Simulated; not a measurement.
# BaBr2 (Pnma): V_Br (site 1), q = +1, part 2 of 2

How does the lattice of BaBr2 (Pnma) respond to V_Br (site 1) at charge +1, and which states lie at the filling edge? The model is a cell of 72 host atoms with 1 Br taken out.

Plane-wave PAW DFT, PBEsol and r2SCAN; relaxation and single points of a defect supercell at fixed charge in a uniform background.

So far: The structure; Relaxing the atoms, PBEsol.

## Step 3: Single point

Level of this step: plane-wave PAW DFT, PBEsol; single point of a charged defect supercell on the structure relaxed with PBEsol; PAW set soft_1.

The relaxed structure is kept and the sampling changed to a 2×2×2 shifted mesh. This run also reports how far each state near the gap is spread.

The sampling is now a 2×2×2 shifted mesh.

File qp1.point/input.yaml:

```yaml
crystal:
  checkpoint: "../qp1.relax.run"
  host: checkpoint
total_charge: 1
basis:
  ecutwfc: 420
  xc_grid: 2
hamiltonian:
  xc: pbesol
  pseudopotentials: { kind: paw, paw: { folder: soft_1 }, xc_functional: pbe }
kpoints:
  mp_grid: { grid: [2, 2, 2], shift: [0.5, 0.5, 0.5] }
scf:
  occupations: { method: fermi_dirac, width: 0.01 }
  max_iter: 60
output:
  forces: true
  eigenvalues: true
  charged_corrections:
    epsilon: [3.83, 3.85, 3.88]
    static_epsilon: [11.3, 10.17, 11.19]
    defect_position: [0.571488, 0.416667, 0.570229]
  eigenstates: { localisation: true }
  populations: true
  band_densities: [{ bands: [v1, v1] }, { bands: [c1, c1] }]
  write_density: true
  write_potential: true
  volumetric_format: npy
checkpoint:
  read: "../qp1.relax.run"
  write: "../qp1.point.run"
  compress: false
  write_wavefunctions: false
  write_every: 100000
```

Run with:

```bash
> dft run input.yaml --threads 8 --pin off --max-ram 15073MiB --backend cpu --events-out ev --progress --plain --runs-dir out
```

Numbers of over 12 decimals in the logs are rounded to 6 here.

Log:

```text
[...]
crystal.checkpoint: the structure is that of <dir>, a `relax` run, at its step 5: its result, under pbesol at a charge of 1 e; 71 atoms read, 0 with a starting moment; crystal.structure_sha256 for this input is
[...]
Crystal: 71 atoms, lattice volume = 2357.899 Å³
Basis set: ecut = 420 eV, 46151 PW (Γ), exchange–correlation on 240×200×144 points (8 copies of the dense FFT grid, shifted against one another)
Bands: 355, of which v1, the nominal top of the filled ones, is band 284 counted from 1 (283 counted from 0)
Symmetry: 1 space group operations
[...]
k-points: 4 of 8 (time reversal used)
[...]
Stability of the state it starts from, as read at its close in the unpolarized treatment: not read negative (Ritz values of 1 − χ₀K, real part plus size of imaginary part, from 0.97 to 1.3, by its mixing steps under no symmetry)
[...]
iter 1 solved again at ethr=2.75e-7 eV; its pass at ethr=3.10e-3 eV (dr2=1.56e-3 eV) is discarded
SCF iter   1: F=—  HF=-269487.400524 eV  |F-HF|=—  |Δ(HF+E_count)|=         —  Δρ=7.77e-6  dr2=1.05e-6  ethr=2.75e-7  ⟨swp⟩=13.8  Hψ=11768  notcnv=0  defer=6
eigensolver tolerance schedule: the retry pair's looser diagonalisation over-reported the residual by 1486.31 of it (diagonalisation noise at 0.15 of the residual, at the tolerance the schedule requests for it); [...]
[...]
SCF iter   2: F=—  HF=-269487.399811 eV  |F-HF|=—  |Δ(HF+E_count)|=   7.13e-4  Δρ=3.95e-6  dr2=2.73e-7  ethr=1.85e-10  ⟨swp⟩=3.8  Hψ=3841  notcnv=0  defer=2
SCF iter   3: F=-269487.399811 eV  HF=-269487.399811 eV  |F-HF|=1.20e-8  |Δ(HF+E_count)|=   3.70e-8  Δρ=6.78e-7  dr2=1.05e-8  ethr=1.76e-11  ⟨swp⟩=15.0  Hψ=10323  notcnv=0
SCF 1 converged in 3 iterations: F = -269487.399811 eV  dr2 = 1.05e-8
[...]
SCF converged after 3 iterations
Free energy (F): -269487.399811 eV
[...]
Internal energy: -269487.399811 eV  (E = F + TS)
E sigma→0 (E₀):  -269487.399811 eV
Fermi energy:    6.413294 eV
[...]
--- Forces (eV/Å), atoms counted from 1 ---
  atom   1  Ba     0.00339596     0.00319146     0.00086345
  atom   2  Ba    -0.00178768    -0.00155509     0.00171545
  [... 3 atoms left out ...]
  atom   6  Br    -0.00172267     0.00296203     0.00129423
  [... 4 atoms left out ...]
  atom  11  Br     0.00123375     0.00243529     0.00085235
  [... 3 atoms left out ...]
  atom  15  Ba    -0.00140361    -0.00144714     0.00203860
  [... 2 atoms left out ...]
  atom  18  Br    -0.00149496    -0.00047081     0.00033329
  [... 4 atoms left out ...]
  atom  23  Br     0.00234679    -0.00177828     0.00055526
  [... 16 atoms left out ...]
  atom  40  Ba     0.00377129    -0.00294428     0.00148987
  [... 3 atoms left out ...]
  atom  44  Br    -0.00344459     0.00336249     0.00144257
  [... 4 atoms left out ...]
  atom  49  Ba    -0.00261879    -0.00110962    -0.00197264
  [... 2 atoms left out ...]
  atom  52  Ba     0.00493227    -0.00001271     0.00039685
  [... 3 atoms left out ...]
  atom  56  Br    -0.00213995     0.00074985     0.00208270
  [... 15 atoms left out ...]
  max |Σ_I F_I| component: 7.25e-6 eV/Å
[...]
F Makov-Payne    = n/a  (the rows are of the electrons' constant alone; dft place-levels tells what screens the charge)
[...]
--- Band table (eV) ---
[...]
[... further k-points left out ...]
--- Löwdin populations: 71 sites ---
  site symbol       q [e]
     0     Ba      8.3839
     1     Ba      8.3836
  [... 3 atoms left out ...]
     5     Br      7.6847
  [... 4 atoms left out ...]
    10     Br      7.6792
  [... 3 atoms left out ...]
    14     Ba      8.3755
  [... 2 atoms left out ...]
    17     Br      7.6847
  [... 4 atoms left out ...]
    22     Br      7.6792
  [... 16 atoms left out ...]
    39     Ba      8.3730
  [... 3 atoms left out ...]
    43     Br      7.6842
  [... 4 atoms left out ...]
    48     Ba      8.3773
  [... 2 atoms left out ...]
    51     Ba      8.3731
  [... 3 atoms left out ...]
    55     Br      7.6844
  [... 15 atoms left out ...]
  spilling = 0.010610 (of n_electrons = 568.000000)
--- Band densities, each state counted as filled ---
  window                                       electrons  max residual (eV)  cut levels
  bands: [v1, v1]                               2.000000             1.7e-9           0
  bands: [c1, c1]                               2.000000             1.3e-4           0
```

Run time: 4.7 min. Hardware: 8 threads of Arm Neoverse N1, shared host; peak memory 12 GiB.

Reading the cycles: dr2 is the Hartree energy of the density residual (eV), the measure of convergence; HF is the Harris–Foulkes estimate of the energy, which meets the free energy F at convergence.

Under PBEsol at a 2×2×2 shifted mesh the largest force component on this structure is 0.00 eV/Å.

States next to the filling edge at the first k-point, on the run's own zero (eigenstates.tsv). The participation number counts the atoms that a state is spread over, of 71; bands count from 0.

```
spin  band  energy (eV)  occupation  participation  largest share on  share
both   278        4.184        2.00           39.1              Br12   0.06
both   279        4.196        2.00           34.6              Br47   0.07
both   280        4.214        2.00           37.2              Br21   0.05
both   281        4.251        2.00           30.4               Br9   0.09
both   282        4.271        2.00           38.5               Br9   0.05
both   283        4.297        2.00           27.1              Br21   0.09
both   284        8.529        0.00           18.4              Ba15   0.12
both   285        8.791        0.00           55.1              Ba49   0.03
both   286        9.011        0.00           53.9              Ba40   0.04
both   287        9.090        0.00           53.1              Ba52   0.04
both   288        9.110        0.00           56.1              Ba62   0.03
```

Under PBEsol at the first k-point of a 2×2×2 shifted mesh, the highest filled state is spread over 27 of 71 atoms, and the lowest empty one, 4.23 eV above it, is spread over 18 of 71 atoms.

Löwdin populations of the atoms near the centre, and their excess over far atoms of the same element, which can also hold differences between inequivalent host sites (the log counts sites from 0):

```
atom  distance from the centre (Å)  electrons  excess
Ba49                          3.23      8.377  -0.005
Ba52                          3.35      8.373  -0.010
Ba40                          3.35      8.373  -0.010
Br11                          3.38      7.679   0.003
Br23                          3.38      7.679   0.003
Br56                          3.47      7.684   0.008
Ba15                          3.48      8.375  -0.007
Br44                          3.48      7.684   0.008
```

Smooth density of the highest filled band in the ac plane at fractional y = 0.417, through the centre, with atoms of Ba and Br within 0.45 Å of it.

Ten even steps from '0' (-0.44 × 1e-2 Å⁻³) to '9' (4.49 × 1e-2 Å⁻³), each cell a mean:
```
00000000012696044210000000000000011101110000
00011000112572187311000000000000011101110000
00111000011221375210000000000000001101110000
00011010011111232110000000000000000001100000
00000000000000111100000000000000000000000000
00000000000000011000000000000000000000000000
00000000000000000000000000000000000000000000
11111110000001110000000000000000000000000001
12111111000001100000000000000000000000000001
23202211000000001100000000000000000000000011
23102211000000001100000000000000000000000011
11111110000000000000000000000000000000000001
11111110001000000000000000000000000000000000
00000000111111110000000000000000111000000000
00000001122112110000000000000001111100000000
00000001133013211000000000000001001100000000
10000001122013211000010000000001111100000011
11110001111112110001111011000000111000000111
11111000011011100001121011100000000000001122
01211000000000000001121021100000000000001122
02211000000000000001110121100000000000001111
11111000000111100000110111100000000000000111
11110000001122101000000111000000000000000000
00000000011365111110000000000000000100000000
```
Columns run along a (16.3 Å), rows up along c (9.8 Å). Atoms in or near the plane, at fractional coordinates: Ba at (0.12, 0.89), Ba at (0.36, 0.63), Br at (0.01, 0.17), Br at (0.26, 0.33), Br at (0.32, 0.94), Br at (0.07, 0.57), Ba at (0.63, 0.89), Ba at (0.87, 0.62), Br at (0.52, 0.17), Br at (0.75, 0.34), Br at (0.83, 0.93).

Smooth density of the lowest empty band in the ac plane at fractional y = 0.417, through the centre, with atoms of Ba and Br within 0.45 Å of it.

Ten steps, logarithmic in the rise over the least value, from '0' (0.00 × 1e-2 Å⁻³) to '9' (4.13 × 1e-2 Å⁻³), each cell a mean:
```
12332000000122222122211111378975311321000001
23432110111111021011111123356764201100000011
23332211333221010001222212455411000001111111
22211113444432000002344555554432111111111111
11100124555553100013556778874121111111211111
11000024556665312035677889987421011111111111
11000023556777524257888889987642111111111111
11000013456789755479988888887653211110001111
11100013456899766699998888887654211110111111
11000002356788655589998888887654211110011111
10001001345566322378888888887654210100111111
00011001233443011257778888887653100011221110
00000001112110000135667788887652000012221100
00000011110000000023556778887641221122221100
00001111001122100012345677777522431333221100
00001110011011000011224556666414404554321100
00001100001111001111011345554203315654321100
00000000000111112211000012333101124554321000
10010000000011223221102210122100013443321001
00111000000001233332210010122211112333321001
11111000000001233433333210233332211222221001
01111000000000133433344321345543211111111000
00011000000000123333333322466665320000000000
01121000000012222222222212478875421121000000
```
Columns run along a (16.3 Å), rows up along c (9.8 Å). Atoms in or near the plane, at fractional coordinates: Ba at (0.12, 0.89), Ba at (0.36, 0.63), Br at (0.01, 0.17), Br at (0.26, 0.33), Br at (0.32, 0.94), Br at (0.07, 0.57), Ba at (0.63, 0.89), Ba at (0.87, 0.62), Br at (0.52, 0.17), Br at (0.75, 0.34), Br at (0.83, 0.93).

Valence density in the ac plane at fractional y = 0.417, through the centre, with atoms of Ba and Br within 0.45 Å of it. It is the smooth field of the valence electrons, not physical close to the nuclei.

Ten even steps from '0' (-0.1 e/Å³) to '9' (1.3 e/Å³), each cell a mean:
```
00147984111485386210000013688521136857731000
01389798312584186210000026988952137605831000
01497469411368884100000027845962126878631000
01389798311135542100000026978951113566310000
00147874100111221100000013688621011222110000
00112321000001222210000001232110000111211000
01111110000012578631000000000000000125653100
12443210000014988962000000000000000269997311
25887420000016954883000000000000001398579511
48527721000014987972000000000000001388579411
48527721000012689731000000000000000259997211
26888421000011233210000000000000011124542101
12443210011221111000000000000011222111110000
01111100124554210000000000000113665311000000
00000001248787310000000000000137868621000000
00000001267138410000000000000148406731000000
22110001258568410000112211000137758621000011
66421000136775210001246642100124676310000124
77731000012332100001477784100011222100000258
03851000001111000012582176210000011000001268
57841000000000000001486685200000000000001258
77521000000011110001257753100000000111000135
33211100000123331100122321110000011232110112
11112321001258873100001111222110113677421001
```
Columns run along a (16.3 Å), rows up along c (9.8 Å). Atoms in or near the plane, at fractional coordinates: Ba at (0.12, 0.89), Ba at (0.36, 0.63), Br at (0.01, 0.17), Br at (0.26, 0.33), Br at (0.32, 0.94), Br at (0.07, 0.57), Ba at (0.63, 0.89), Ba at (0.87, 0.62), Br at (0.52, 0.17), Br at (0.75, 0.34), Br at (0.83, 0.93).

## Step 4: Single point, r2SCAN

r2SCAN on the same structure is run to see how far the result rests on the functional, though not on the errors that semilocal functionals share; the sampling changes too, to one point at (¼, ¼, ¼), so differences hold both changes.

The sampling is now one point at (¼, ¼, ¼).

File qp1.r2scan/input.yaml:

```yaml
crystal:
  checkpoint: "../qp1.relax.run"
  host: checkpoint
total_charge: 1
basis:
  ecutwfc: 500
  xc_grid: 2
hamiltonian:
  xc: r2scan
  pseudopotentials: { kind: paw, paw: { folder: soft_1 } }
kpoints:
  mp_grid: { grid: [1, 1, 1], shift: [0.25, 0.25, 0.25] }
scf:
  occupations: { method: fermi_dirac, width: 0.01 }
  max_iter: 60
output:
  forces: true
  eigenvalues: true
  charged_corrections:
    epsilon: [3.83, 3.85, 3.88]
    static_epsilon: [11.3, 10.17, 11.19]
    defect_position: [0.571488, 0.416667, 0.570229]
checkpoint:
  write: "../qp1.r2scan.run"
  compress: false
  write_wavefunctions: false
  write_every: 100000
```

Log:

```text
[...]
Crystal: 71 atoms, lattice volume = 2357.899 Å³
Basis set: ecut = 500 eV, 59797 PW (Γ), exchange–correlation on 240×216×144 points (8 copies of the dense FFT grid, shifted against one another)
Bands: 355, of which v1, the nominal top of the filled ones, is band 284 counted from 1 (283 counted from 0)
Symmetry: 1 space group operations
[...]
k-points: 1
[...]
SCF iter   1: F=—  HF=-274621.174845 eV  |F-HF|=—  |Δ(HF+E_count)|=         —  Δρ=2.90e-2  dr2=4.96e1  dr2_τ=3.36e-1  ethr=3.10e-3  ⟨swp⟩=8.0  Hψ=1635  notcnv=0  defer=45
[...]
SCF iter   3: F=—  HF=-274602.110356 eV  |F-HF|=—  |Δ(HF+E_count)|=    3.96e0  Δρ=3.56e-3  dr2=6.15e-1  dr2_τ=1.49e-2  ethr=1.84e-3  ⟨swp⟩=3.0  Hψ=512  notcnv=0  defer=40
[...]
--- Forces (eV/Å), atoms counted from 1 ---
  atom   1  Ba     0.01194685    -0.00380670    -0.04176766
  atom   2  Ba     0.00804939     0.00421066     0.03134578
  [... 3 atoms left out ...]
  atom   6  Br    -0.02477603    -0.01194234    -0.03795679
  [... 4 atoms left out ...]
  atom  11  Br     0.00371624     0.02976874     0.01444042
  [... 3 atoms left out ...]
  atom  15  Ba     0.06598863    -0.00160124     0.02326893
  [... 2 atoms left out ...]
  atom  18  Br    -0.02392881     0.01517929    -0.03854358
  [... 4 atoms left out ...]
  atom  23  Br     0.00499240    -0.02899168     0.01387278
  [... 16 atoms left out ...]
  atom  40  Ba    -0.02669817     0.05472283     0.01108045
  [... 3 atoms left out ...]
  atom  44  Br    -0.00684548    -0.02906732     0.03263918
  [... 4 atoms left out ...]
  atom  49  Ba    -0.02598466    -0.00179198    -0.09306398
  [... 2 atoms left out ...]
  atom  52  Ba    -0.02626675    -0.05764568     0.00977058
  [... 3 atoms left out ...]
  atom  56  Br    -0.00387576     0.03558609     0.03324080
  [... 15 atoms left out ...]
  max |Σ_I F_I| component: 3.71e-4 eV/Å
[...]
--- Band table (eV) ---
[...]
[key lines of the parts left out:]
SCF converged after 9 iterations
Free energy (F): -274602.123649 eV
Fermi energy:    6.417950 eV
```

Wall time 2.1 min (8 threads); peak memory 5.7 GiB; 14 min of CPU time.

Under r2SCAN at one point at (¼, ¼, ¼) the largest force component on this structure is 0.09 eV/Å. Filled and empty levels lie 4.69 eV apart, against 4.23 eV under PBEsol at the same k-points.

## Step 5: A run that was set up wrongly

The same state is set up once more, with less care.

File qp1.try0/input.yaml:

```yaml
crystal:
  lattice:
    - [16.3017604, 0.0, 0.0]
    - [0.0, 14.71759611, 0.0]
    - [0.0, 0.0, 9.8277446]
  atoms:
    - { symbol: Ba, position: [0.12661015, 0.08227813, 0.87938645] }
    - { symbol: Ba, position: [0.37461436, 0.25155897, 0.12807587] }
[... 3 atom lines left out ...]
    - { symbol: Br, position: [0.48692533, 0.26188493, 0.8251514] }
[... 4 atom lines left out ...]
    - { symbol: Br, position: [0.43752466, 0.26395024, 0.44243827] }
[... 3 atom lines left out ...]
    - { symbol: Ba, position: [0.3616832, 0.41657717, 0.63328783] }
[... 2 atom lines left out ...]
    - { symbol: Br, position: [0.48680367, 0.57112735, 0.82522745] }
[... 4 atom lines left out ...]
    - { symbol: Br, position: [0.43737807, 0.5692282, 0.44235096] }
[... 16 atom lines left out ...]
    - { symbol: Ba, position: [0.62835635, 0.24338398, 0.370817] }
[... 3 atom lines left out ...]
    - { symbol: Br, position: [0.7230081, 0.26349703, 0.66736417] }
[... 4 atom lines left out ...]
    - { symbol: Ba, position: [0.62807588, 0.41655923, 0.88560962] }
[... 2 atom lines left out ...]
    - { symbol: Ba, position: [0.62821309, 0.58989662, 0.37094831] }
    - { symbol: Br, position: [0.51858244, 0.41652409, 0.17263367] }
[... 1 atom line left out ...]
    - { symbol: Br, position: [0.75284842, 0.41669191, 0.34126304] }
    - { symbol: Br, position: [0.72261002, 0.56905094, 0.66737946] }
[... 14 atom lines left out ...]
    - { symbol: Br, position: [0.57161048, 0.74956065, 0.56940968] }
  host:
    repeats: [2, 3, 1]
    atoms:
      - { symbol: Ba, position: [0.24748418, 0.25, 0.88239027] }
      - { symbol: Ba, position: [0.75251582, 0.75, 0.11760973] }
      # ... 10 more atoms of the perfect host
total_charge: 0.5
basis:
  ecutwfc: 420
  xc_grid: 2
hamiltonian:
  xc: pbesol
  pseudopotentials: { kind: paw, paw: { folder: soft_1 }, xc_functional: pbe }
kpoints:
  mp_grid: { grid: [1, 1, 1], shift: [0.25, 0.25, 0.25] }
scf:
  occupations: { method: fixed }
  max_iter: 60
output:
  forces: true
  eigenvalues: true
  charged_corrections:
    epsilon: [3.83, 3.85, 3.88]
    static_epsilon: [11.3, 10.17, 11.19]
    defect_position: [0.571488, 0.416667, 0.570229]
```

Log:

```text
Error: inconsistent input (total_charge, scf.occupations.method): 0.5 gives a fractional electron count (568.500) which fixed/explicit occupations and the σ = 0 step fill (a smearing width below the step floor) cannot realise — use a smearing method with a [...]
```

Elapsed: 0.17 s, on 8 threads; peak memory 0.072 GiB.

The program refused the input before any cycle.

The program's message: “Error: inconsistent input (total_charge, scf.occupations.method): 0.5 gives a fractional electron count (568.500) which fixed/explicit occupations and the σ = 0 step fill (a smearing width below the s …”

The fault put into the input: a charge that the system can't hold.

What was changed: total_charge = 0.5 (was 1).

From the caveats of place-levels on the PBEsol run of this state at a 2×2×2 shifted mesh, each cut to its opening words:

- charge +1: it parts from the run at its places by a charge that spreads by about 1.8 Å along one vector (1.7 Å or more is wide), by its potential at epsilon [3.83, 3.85, [...]
- charge +1: its displacements don't fall off away from the defect: farther atoms stand 0.056 Å off the host's places

## Step 6: Summary of results

```
charge                                                                 : +1
total moment                                                           : none, the run has no spin polarisation
energy gained in the first finished relaxation of this state as set up : 0.85 eV, from the randomly displaced start
largest displacement from the ideal sites (PBEsol)                     : 0.30 Å
atoms nearest to the centre (PBEsol)                                   : Ba 3.23, Ba 3.35, Ba 3.35, Br 3.38, Br 3.38, Br 3.47, Ba 3.48, Br 3.48 Å
highest filled state at the first k-point                              : spread over 27 of 71 atoms
lowest empty state at the first k-point                                : 4.23 eV above it, spread over 18 of 71 atoms
```

What this shows: At charge +1 the cell relaxes by 0.85 eV from its start (a figure that depends in part on that start) in its first finished relaxation; after the last one (PBEsol) atoms stand up to 0.30 Å from the ideal sites; at the first k-point the highest filled state is spread over 27 of 71 atoms and the lowest empty one lies 4.23 eV above it. place-levels (PBEsol) holds charge +1 at 0 μB, and puts (+1/0) at 3.65 eV above the valence top, with a gap of 4.12 eV. The energy fell by 0.851 eV from the randomly displaced start; against the sites as typed, Br56 ends farthest off, by 0.30 Å, once the mean shift is taken out. Against a neutral run at the same places, place-levels reads the difference in charge as wide (1.82 Å where it is widest against the cell, wide from 1.70 Å); the carrier so read can be that of either run. Limits: PBEsol makes the gap too small and tends to spread out bound carriers; spin–orbit coupling, which can matter with heavy atoms, is left out.

[Logs are printed without paths, hosts, clocks, repeated set-up lines and the standing remarks that a program may print on its own settings, such as how far it seeks lower states.]

[Hosts, paths, dates, database ids (printed as entryN), source tags and the programs' standing remarks are cut or masked in the printed files.]

[A defect's name tells the site on which it was built; relaxed atoms can leave that site.]

[For some hosts the program warned that the k-mesh of the response run may be too coarse for force constants and the static dielectric constant; such warnings are not shown here.]
